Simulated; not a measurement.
# AlN (F-43m): Cs_Al, q = 0, part 2 of 2

Wanted: the geometry of Cs_Al at charge 0 in AlN (F-43m), and the states that it brings. We take a cell of 54 host atoms with 1 Al taken out and 1 Cs put in.

Plane-wave PAW DFT, r2SCAN; relaxation and single points of a defect supercell.

So far: The structure; Relaxing the atoms, r2SCAN.

## Step 3: Single point

Level of this step: plane-wave PAW DFT, r2SCAN; single point of a neutral defect supercell on the structure relaxed with r2SCAN; PAW set soft_1.

The relaxed structure is kept and the sampling changed to a 2×2×2 shifted mesh. This run also reports how far each state near the gap is spread, and the spin density at the nuclei.

The sampling is now a 2×2×2 shifted mesh.

q0_M2.point/input.yaml reads:

```yaml
crystal:
  checkpoint: "../q0_M2.relax.run"
  host: checkpoint
basis:
  ecutwfc: 500
  xc_grid: 2
hamiltonian:
  xc: r2scan
  pseudopotentials: { kind: paw, paw: { folder: soft_1 } }
kpoints:
  mp_grid: { grid: [2, 2, 2], shift: [0.5, 0.5, 0.5] }
magnetization:
  spin_polarized: true
  initial_magnetization: 2
  spin_locking: { lock_magnetization: hard }
scf:
  occupations: { method: fermi_dirac, width: 0.01 }
  max_iter: 60
output:
  forces: true
  eigenvalues: true
  charged_corrections:
    epsilon: 4.64
    static_epsilon: 8.51
    defect_position: [0.333333, 0.666667, 0.666667]
  eigenstates: { localisation: true }
  populations: true
  efg: {}
  band_densities: [{ bands: [v1, v1] }, { bands: [c1, c1] }]
  write_density: true
  write_potential: true
  volumetric_format: npy
checkpoint:
  read: "../q0_M2.relax.run"
  write: "../q0_M2.point.run"
  compress: false
  write_wavefunctions: false
  write_every: 100000
```

The run is started by

```
$ dft run input.yaml --threads 4 --pin off --max-ram 7536MiB --backend cpu --events-out ev --progress --plain --runs-dir out
```

Numbers of over 12 decimals in the logs are rounded to 6 here.

Log:

```text
[...]
crystal.checkpoint: the structure is that of <dir>, a `relax` run, at its step 8: its result, under r2scan at a charge of 0 e; 54 atoms read, 0 with a starting moment; crystal.structure_sha256 for this input is
Cs: output.efg is read without spin–orbit coupling, which moves field gradients at and beside such atoms by some per cent and up to a factor of two; PAW files take it under magnetization.noncollinear and magnetization.spin_orbit
[...]
Crystal: 54 atoms, lattice volume = 563.102 Å³
Basis set: ecut = 500 eV, 14331 PW (Γ), exchange–correlation on 144×144×144 points (8 copies of the dense FFT grid, shifted against one another)
Bands: 166, of which v1, the nominal top of the filled ones, is band 111 counted from 1 (110 counted from 0)
Symmetry: 1 space group operations
[...]
k-points: 4 of 8 (time reversal used)
[...]
Stability of the state it starts from, as read at its close in the collinear treatment: not read, because the mixer in use, unlike msr1, does not test its closes by its own steps (another_mixer); its run was given moments
Starting moments: Σ|m| = 2 μB on 54 of 54 sites; this step starts from the density that it was given
[...]
SCF iter  14: F=-30200.398599 eV  HF=-30200.398599 eV  |F-HF|=2.90e-9  |Δ(HF+E_count)|=   5.64e-9  Δρ=1.13e-6 (↑1.01e-6 ↓1.13e-6)  dr2=1.50e-8  dr2_τ=2.07e-10  dr2_m=2.43e-10  M=2.000 μB ∫|m|=2.220 μB  ethr=2.88e-11  ⟨swp⟩=6.5  Hψ=5682  notcnv=0
SCF 1 converged in 14 iterations: F = -30200.398599 eV  dr2 = 1.50e-8
[...]
this state was not tested for a lower state beside it, because the mixer in use, unlike msr1, does not test its closes by its own steps (another_mixer; see scf.mixing.algorithm and scf.lower_state_search)
SCF converged after 14 iterations
Magnetization: 2.0000 μB (112.0000 up, 110.0000 down)
Absolute magnetization: 2.2189 μB (∫|ρ↑−ρ↓|, with the PAW one-centre terms)
[...]
Per-site moments (μB) at R_I (Å): [(7.788083923819236e-6, 0.780914), (-0.000826469, 0.780908), (1.4913429764107701e-5, 0.780908), [... 51 left out ...]
Free energy (F): -30200.398599 eV
[...]
Internal energy: -30200.398599 eV  (E = F + TS)
E sigma→0 (E₀):  -30200.398599 eV
Fermi energy:    9.186702 (↑ 10.165828, ↓ 9.186702) eV
[...]
--- Forces (eV/Å), atoms counted from 1 ---
  atom   1  Al    -0.00176100     0.07038278     0.07270794
  atom   2  N     -0.01527039    -0.03488409    -0.03390228
  [... 2 atoms left out ...]
  atom   5  Al     0.06230802     0.06335382     0.15564852
  [... 7 atoms left out ...]
  atom  13  Al     0.06670298     0.15537321     0.06068279
  [... 3 atoms left out ...]
  atom  17  Al     0.01739215    -0.00410575    -0.00269680
  atom  18  N     -0.09980892    -0.12907246    -0.11821784
  [... 4 atoms left out ...]
  atom  23  Al    -0.09156059     0.33186285    -0.10343826
  [... 6 atoms left out ...]
  atom  30  N     -0.28025447    -0.22468945     0.09303047
  atom  31  Al    -0.08826444    -0.10313749     0.33665177
  [... 2 atoms left out ...]
  atom  34  N     -0.27536269     0.09192783    -0.23196846
  atom  35  Cs     0.34968701     0.17502070     0.17134405
  atom  36  N     -0.19837127    -0.14389150    -0.14426342
  [... 18 atoms left out ...]
  max |Σ_I F_I| component: 2.80e-2 eV/Å
--- PAW observables at the nuclei: V_zz in 10²¹ V/m², potentials from the cell's mean, atoms counted from 1 ---
  [... 8 lines on atoms farther from the defect left out ...]
  atom   5  Al V_zz =    -1.701017   η = 0.9672   by run symmetry: allowed
            electrostatic potential = -1232.069215 V   contact ρ = 10108.369290 e/Å³   contact ρ_s (e/Å³): all electrons +0.004610, valence +0.003593
  [... 14 lines on atoms farther from the defect left out ...]
  atom  13  Al V_zz =    -1.709829   η = 0.9563   by run symmetry: allowed
[...]
atom  17  Al V_zz =    -1.536378   η = 0.8899   by run symmetry: allowed
[...]
atom  18  N  V_zz =    -3.033987   η = 0.0286   by run symmetry: allowed
[...]
atom  23  Al V_zz =    -1.501971   η = 0.5391   by run symmetry: allowed
[...]
atom  30  N  V_zz =    +2.485460   η = 0.0834   by run symmetry: allowed
[...]
atom  31  Al V_zz =    -1.501358   η = 0.5492   by run symmetry: allowed
[...]
atom  34  N  V_zz =    +2.562865   η = 0.0824   by run symmetry: allowed
[...]
atom  35  Cs V_zz =   -18.681585   η = 0.1831   by run symmetry: allowed
[...]
atom  36  N  V_zz =    +3.715750   η = 0.0174   by run symmetry: allowed
[...]
--- Band table (eV; the first three rows and the last of 8) ---
[...]
[... further k-points left out ...]
--- Löwdin populations: 54 sites ---
  site symbol       q [e]    m [muB]
     0     Al      1.8836     0.0002
     1      N      6.0430    -0.0011
  [... 2 atoms left out ...]
     4     Al      1.9119    -0.0007
  [... 7 atoms left out ...]
    12     Al      1.9118    -0.0007
  [... 3 atoms left out ...]
    16     Al      1.9171     0.0007
    17      N      6.1583     0.0632
  [... 4 atoms left out ...]
    22     Al      1.9142    -0.0135
  [... 6 atoms left out ...]
    29      N      5.9966     0.4917
    30     Al      1.9141    -0.0134
  [... 2 atoms left out ...]
    33      N      5.9941     0.4975
    34     Cs      7.4616     0.2055
    35      N      5.9515     0.5622
  [... 18 atoms left out ...]
  spilling = 0.008926 (of n_electrons = 222.000000)
--- Band densities, each state counted as filled ---
  window                                       electrons  max residual (eV)  cut levels
  bands: [v1, v1]                    1.000000 + 1.000000             1.5e-4           0
  bands: [c1, c1]                    1.000000 + 1.000000             1.4e-4           0
```

The job ended after 2.5 min (4 threads of Arm Neoverse V1, shared host; peak memory 3 GiB).

Reading the cycles: dr2 is the Hartree energy of the density residual (eV), the measure of convergence; HF is the Harris–Foulkes estimate of the energy, which meets the free energy F at convergence.

Under r2SCAN at a 2×2×2 shifted mesh the largest force component on this structure is 0.35 eV/Å, so it isn't at rest in these settings.

States next to the filling edge at the first k-point, on the run's own zero (eigenstates.tsv). The participation number counts the atoms that a state is spread over, of 54; bands count from 0.

```
spin  band  energy (eV)  occupation  participation  largest share on  share
down   104        6.907        1.00           25.0               N20   0.08
down   105        6.965        1.00           21.9               N18   0.12
down   106        7.038        1.00           21.6               N54   0.11
down   107        7.095        1.00           23.0               N20   0.09
down   108        8.140        1.00            6.5               N18   0.27
down   109        8.666        1.00            6.3               N18   0.33
down   110        9.441        0.00            3.6               N36   0.49
down   111        9.680        0.00            5.2               N34   0.29
down   112       12.218        0.00           47.6               Al9   0.03
down   113       12.351        0.00           46.2              Al27   0.04
down   114       12.383        0.00           45.3              Al27   0.04
  up   106        6.920        1.00           23.4               N34   0.09
  up   107        7.005        1.00           26.1               N18   0.11
  up   108        7.007        1.00           18.8               N30   0.12
  up   109        7.898        1.00            4.8               N36   0.41
  up   110        8.332        1.00            5.6               N30   0.27
  up   111        8.421        1.00            3.1               N18   0.55
  up   112       12.189        0.00           48.1               Al9   0.03
  up   113       12.329        0.00           46.6              Al27   0.04
  up   114       12.357        0.00           45.0              Al27   0.04
  up   115       12.449        0.00           50.2                N2   0.03
  up   116       13.006        0.00           44.7              Al27   0.04
```

Under r2SCAN at the first k-point of a 2×2×2 shifted mesh, the highest filled state is spin down, spread over 6 of 54 atoms, and the lowest empty one, 0.77 eV above it, is spin down, spread over 4 of 54 atoms.

Valence electrons by atom (Löwdin), nearest atoms first, with the excess over far atoms of the same element, which can also hold differences between inequivalent host sites (the log counts sites from 0):

```
atom  distance from the centre (Å)  electrons  excess
Cs35                          0.25      7.462       -
 N18                          2.20      6.158   0.109
 N36                          2.38      5.952  -0.098
 N30                          2.41      5.997  -0.053
 N34                          2.42      5.994  -0.055
Al17                          3.10      1.917   0.036
Al13                          3.10      1.912   0.031
 Al5                          3.11      1.912   0.031
```

The largest moments in the atoms' spheres: N36 0.40, N34 0.35, N30 0.35, Cs35 0.16, N20 0.06, N32 0.05 μB.

Isotropic hyperfine couplings from the contact spin densities (Fermi contact term with core polarisation, no dipolar part), the largest:

```
atom  isotope  distance from the centre (Å)  contact spin density (e/Å³)  A (MHz)
 N36      14N                          2.38                        0.547     13.1
 N34      14N                          2.42                        0.483     11.6
 N30      14N                          2.41                        0.478     11.4
Cs35    133Cs                          0.25                        0.196      8.6
Al53     27Al                          3.17                      -0.0979     -8.5
Al51     27Al                          3.18                      -0.0875     -7.6
Al47     27Al                          3.17                      -0.0873     -7.5
Al23     27Al                          3.16                      -0.0637     -5.5
Al31     27Al                          3.16                      -0.0636     -5.5
Al21     27Al                          3.18                      -0.0569     -4.9
```

Spin density in the ac plane at fractional y = 0.667, through the centre, with atoms of Al and Cs within 0.45 Å of it.

Values in units of 1e-2 e/Å³, 13 rows by 16 columns, each cell a mean:
```
 0.0  0.0  0.0  0.0 -0.1 -0.1 -0.2  0.0 -0.1 -0.1  0.0  0.0  0.0  0.0  0.0  0.0
 0.2  0.0  0.1  0.4  0.4  0.2  0.5  0.2  0.4  0.0  0.0  0.0  0.0  0.0  0.0  0.2
 0.3  0.5  0.4  1.0  3.4  2.2  2.6  3.7  0.2 -0.1 -0.1  0.3  0.2  0.3  0.1  0.1
 0.0  0.1  0.5  0.2  2.1  3.6  1.2  1.7  1.3 -0.3 -0.1  0.2  0.2  0.1  0.2  0.0
 0.0  0.0  0.2  0.9  2.3 -0.2  0.7  0.4  0.1  0.1  0.0  0.0  0.1  0.0  0.0  0.0
 0.0  0.0  0.1  0.5  2.1  3.6  1.6  0.7  0.1  0.0  0.0  0.0  0.0  0.0  0.0  0.0
 0.0  0.0  0.0  0.0  0.1  0.4  0.8  0.6  0.1  0.0  0.0  0.0  0.0  0.0  0.0  0.0
 0.0  0.0  0.0  0.0  0.0 -0.1  1.2  3.2  1.2  0.0  0.0  0.0  0.0  0.0  0.0  0.0
 0.0  0.0  0.0  0.0  0.0  0.0 -0.2  0.0 -0.1 -0.4 -0.1  0.0  0.0  0.0  0.0  0.0
 0.0  0.0  0.0  0.0  0.0  0.1  0.2  0.1  0.3  0.1 -0.1  0.1  0.0  0.0  0.0  0.0
 0.0  0.0  0.0  0.0  0.0  0.0  0.5  0.5  0.0 -0.1 -0.1  0.3  0.2  0.0  0.0  0.0
 0.0  0.0  0.0  0.0  0.0  0.1  0.4  0.5  0.1  0.0  0.0  0.1  0.1  0.1  0.1  0.0
 0.0  0.0  0.0  0.0  0.0  0.0  0.4  0.6  0.1  0.0  0.0  0.0  0.0  0.3  0.2  0.0
```
Columns run along a (9.3 Å), rows up along c (9.3 Å). Atoms in or near the plane, at fractional coordinates: Al at (0.00, 0.00), Al at (0.00, 0.33), Al at (0.00, 0.67), Al at (0.33, 0.01), Al at (0.33, 0.32), Cs at (0.37, 0.65), Al at (0.67, 0.00), Al at (0.67, 0.32), Al at (0.68, 0.67).

Valence density in the ac plane at fractional y = 0.667, through the centre, with atoms of Al and Cs within 0.45 Å of it. It is the smooth field of the valence electrons, not physical close to the nuclei.

Ten even steps from '0' (0.0 e/Å³) to '9' (1.3 e/Å³), each cell a mean:
```
00111111001111110000111110
11110000112211001111110111
33210000123321001233210012
45521111113443111246521112
46642122222454311248963112
35653246653344321137985211
12332258776422221024665310
01221257415732110001333210
00111137601762110000111110
11110014765873111111110011
23321001367763111233210001
35542100124432111245521001
35884210112222111248853111
24896321112332211137974211
12465421013454310124664210
01233220001344320001233210
00111111001122211000111110
11111011111111111111110011
23321001123211001233210001
35642101235531101245531001
36984211237963111248853111
24897421136996311137985211
12465420013565310024665310
01223220001233210001333210
```
Columns run along a (9.3 Å), rows up along c (9.3 Å). Atoms in or near the plane, at fractional coordinates: Al at (0.00, 0.00), Al at (0.00, 0.33), Al at (0.00, 0.67), Al at (0.33, 0.01), Al at (0.33, 0.32), Cs at (0.37, 0.65), Al at (0.67, 0.00), Al at (0.67, 0.32), Al at (0.68, 0.67).

Electrostatic potential energy in the ac plane at fractional y = 0.667, through the centre, with atoms of Al and Cs within 0.45 Å of it. With pseudopotentials it is smooth inside the atoms' cores, unlike the true potential.

Values in eV, 13 rows by 16 columns, each cell a mean:
```
  5  -5   7   9   0   2  -3   3  10   3   1   3  -3   9   7   0
  3   3   8  10   9   6   4   7  10  10   7   2   4   9  10   9
  6   5  10   8   2   3   7   7   8   4   4   5  -2   6   5   3
  1   4  10   3 -12 -13  -8   4   7  -4   3   0   1   5  -3   3
 11  -4   7   7  -9 -13 -13  -9   5   0   4   9  -3   8   3   2
 -1  -1   7  10   5  -8 -12 -10   4   8   3  -2  -1   7   9   5
  8   2   7   9   7   7   4   3   6   7   8   6   2   8   7   7
 -1   1   1   3  -4  -2   5   8   7  -3  -3   1  -1   4  -2  -3
 11  -3   8   4   0  13  -1   5   8  -2  10   6   0   8   0   6
 -1  -5   6   9   1   0  -3   2  10   7  -1   1  -4   7   8   0
  7   4   8   8   8   7   3   7  10   9   9   5   4   9   9   9
  3  -1   1   3  -4   0   1  -3   6  -1  -1   3  -4   4   1  -2
  5   0   7   3   2  12  -1   5   6  -3  10   2   3   7  -2   7
```
Columns run along a (9.3 Å; values clipped at the 3rd and 97th percentile), rows up along c (9.3 Å). Atoms in or near the plane, at fractional coordinates: Al at (0.00, 0.00), Al at (0.00, 0.33), Al at (0.00, 0.67), Al at (0.33, 0.01), Al at (0.33, 0.32), Cs at (0.37, 0.65), Al at (0.67, 0.00), Al at (0.67, 0.32), Al at (0.68, 0.67).

From the caveats of place-levels on the r2SCAN run of this state at a 2×2×2 shifted mesh, each cut to its opening words:

- charge 0 (2 μB): its alignment with the host at atomic sites is doubtful: the mean over the far sites moves by +0.3276 eV from their farther parts to their nearer, more than [...]
- charge 0 (2 μB): flagged: stability check not made

## Step 4: What came out

| Item | Value |
| --- | --- |
| charge | 0 |
| total moment | 2.00 μB, locked in the input |
| energy over the lowest state of this charge, uncorrected | 0.12 eV |
| energy gained in the first finished relaxation of this state as set up | 10.72 eV, from the randomly displaced start |
| largest displacement from the ideal sites | 0.53 Å |
| neighbours of Cs35 | N 2.33, N 2.33, N 2.37, N 2.44, Al 2.97, Al 2.97, Al 3.01 Å |
| move of Cs35 off its site | 0.25 Å |
| highest filled state at the first k-point | spin down, spread over 6 of 54 atoms |
| lowest empty state at the first k-point | 0.77 eV above it, spin down, spread over 4 of 54 atoms |
| largest moment in an atom's sphere | 0.40 μB on N36 |

In words: At charge 0 the cell relaxes by 10.72 eV from its start (a figure that depends in part on that start) in its first finished relaxation; after the last one (r2SCAN) atoms stand up to 0.53 Å from the ideal sites; at the first k-point the highest filled state is spread over 6 of 54 atoms and the lowest empty one lies 0.77 eV above it. place-levels (r2SCAN) holds charge 0 at 0 μB (lowest) and 2 μB (0.12 eV over the lowest), and puts (+1/0) at 1.50 eV and (0/−1) at 2.39 eV above the valence top, with a gap of 3.92 eV. Another run of this charge, with another spin or start, lies 0.12 eV lower under r2SCAN at a 2×2×2 shifted mesh, a margin that sampling or further relaxation can turn. The energy fell by 10.725 eV from the randomly displaced start; against the sites as typed, N34 ends farthest off, by 0.53 Å, once the mean shift is taken out. Limits: r2SCAN makes the gap too small and tends to spread out bound carriers; spin–orbit coupling, which can matter with heavy atoms, is left out; force components of up to 0.35 eV/Å remain in a run at the final settings.

[Logs are printed without paths, hosts, clocks, repeated set-up lines and the standing remarks that a program may print on its own settings, such as how far it seeks lower states.]

[Hosts, paths, dates, database ids (printed as entryN), source tags and the programs' standing remarks are cut or masked in the printed files.]

[A defect's name tells the site on which it was built; relaxed atoms can leave that site.]

[For some hosts the program warned that the k-mesh of the response run may be too coarse for force constants and the static dielectric constant; such warnings are not shown here.]
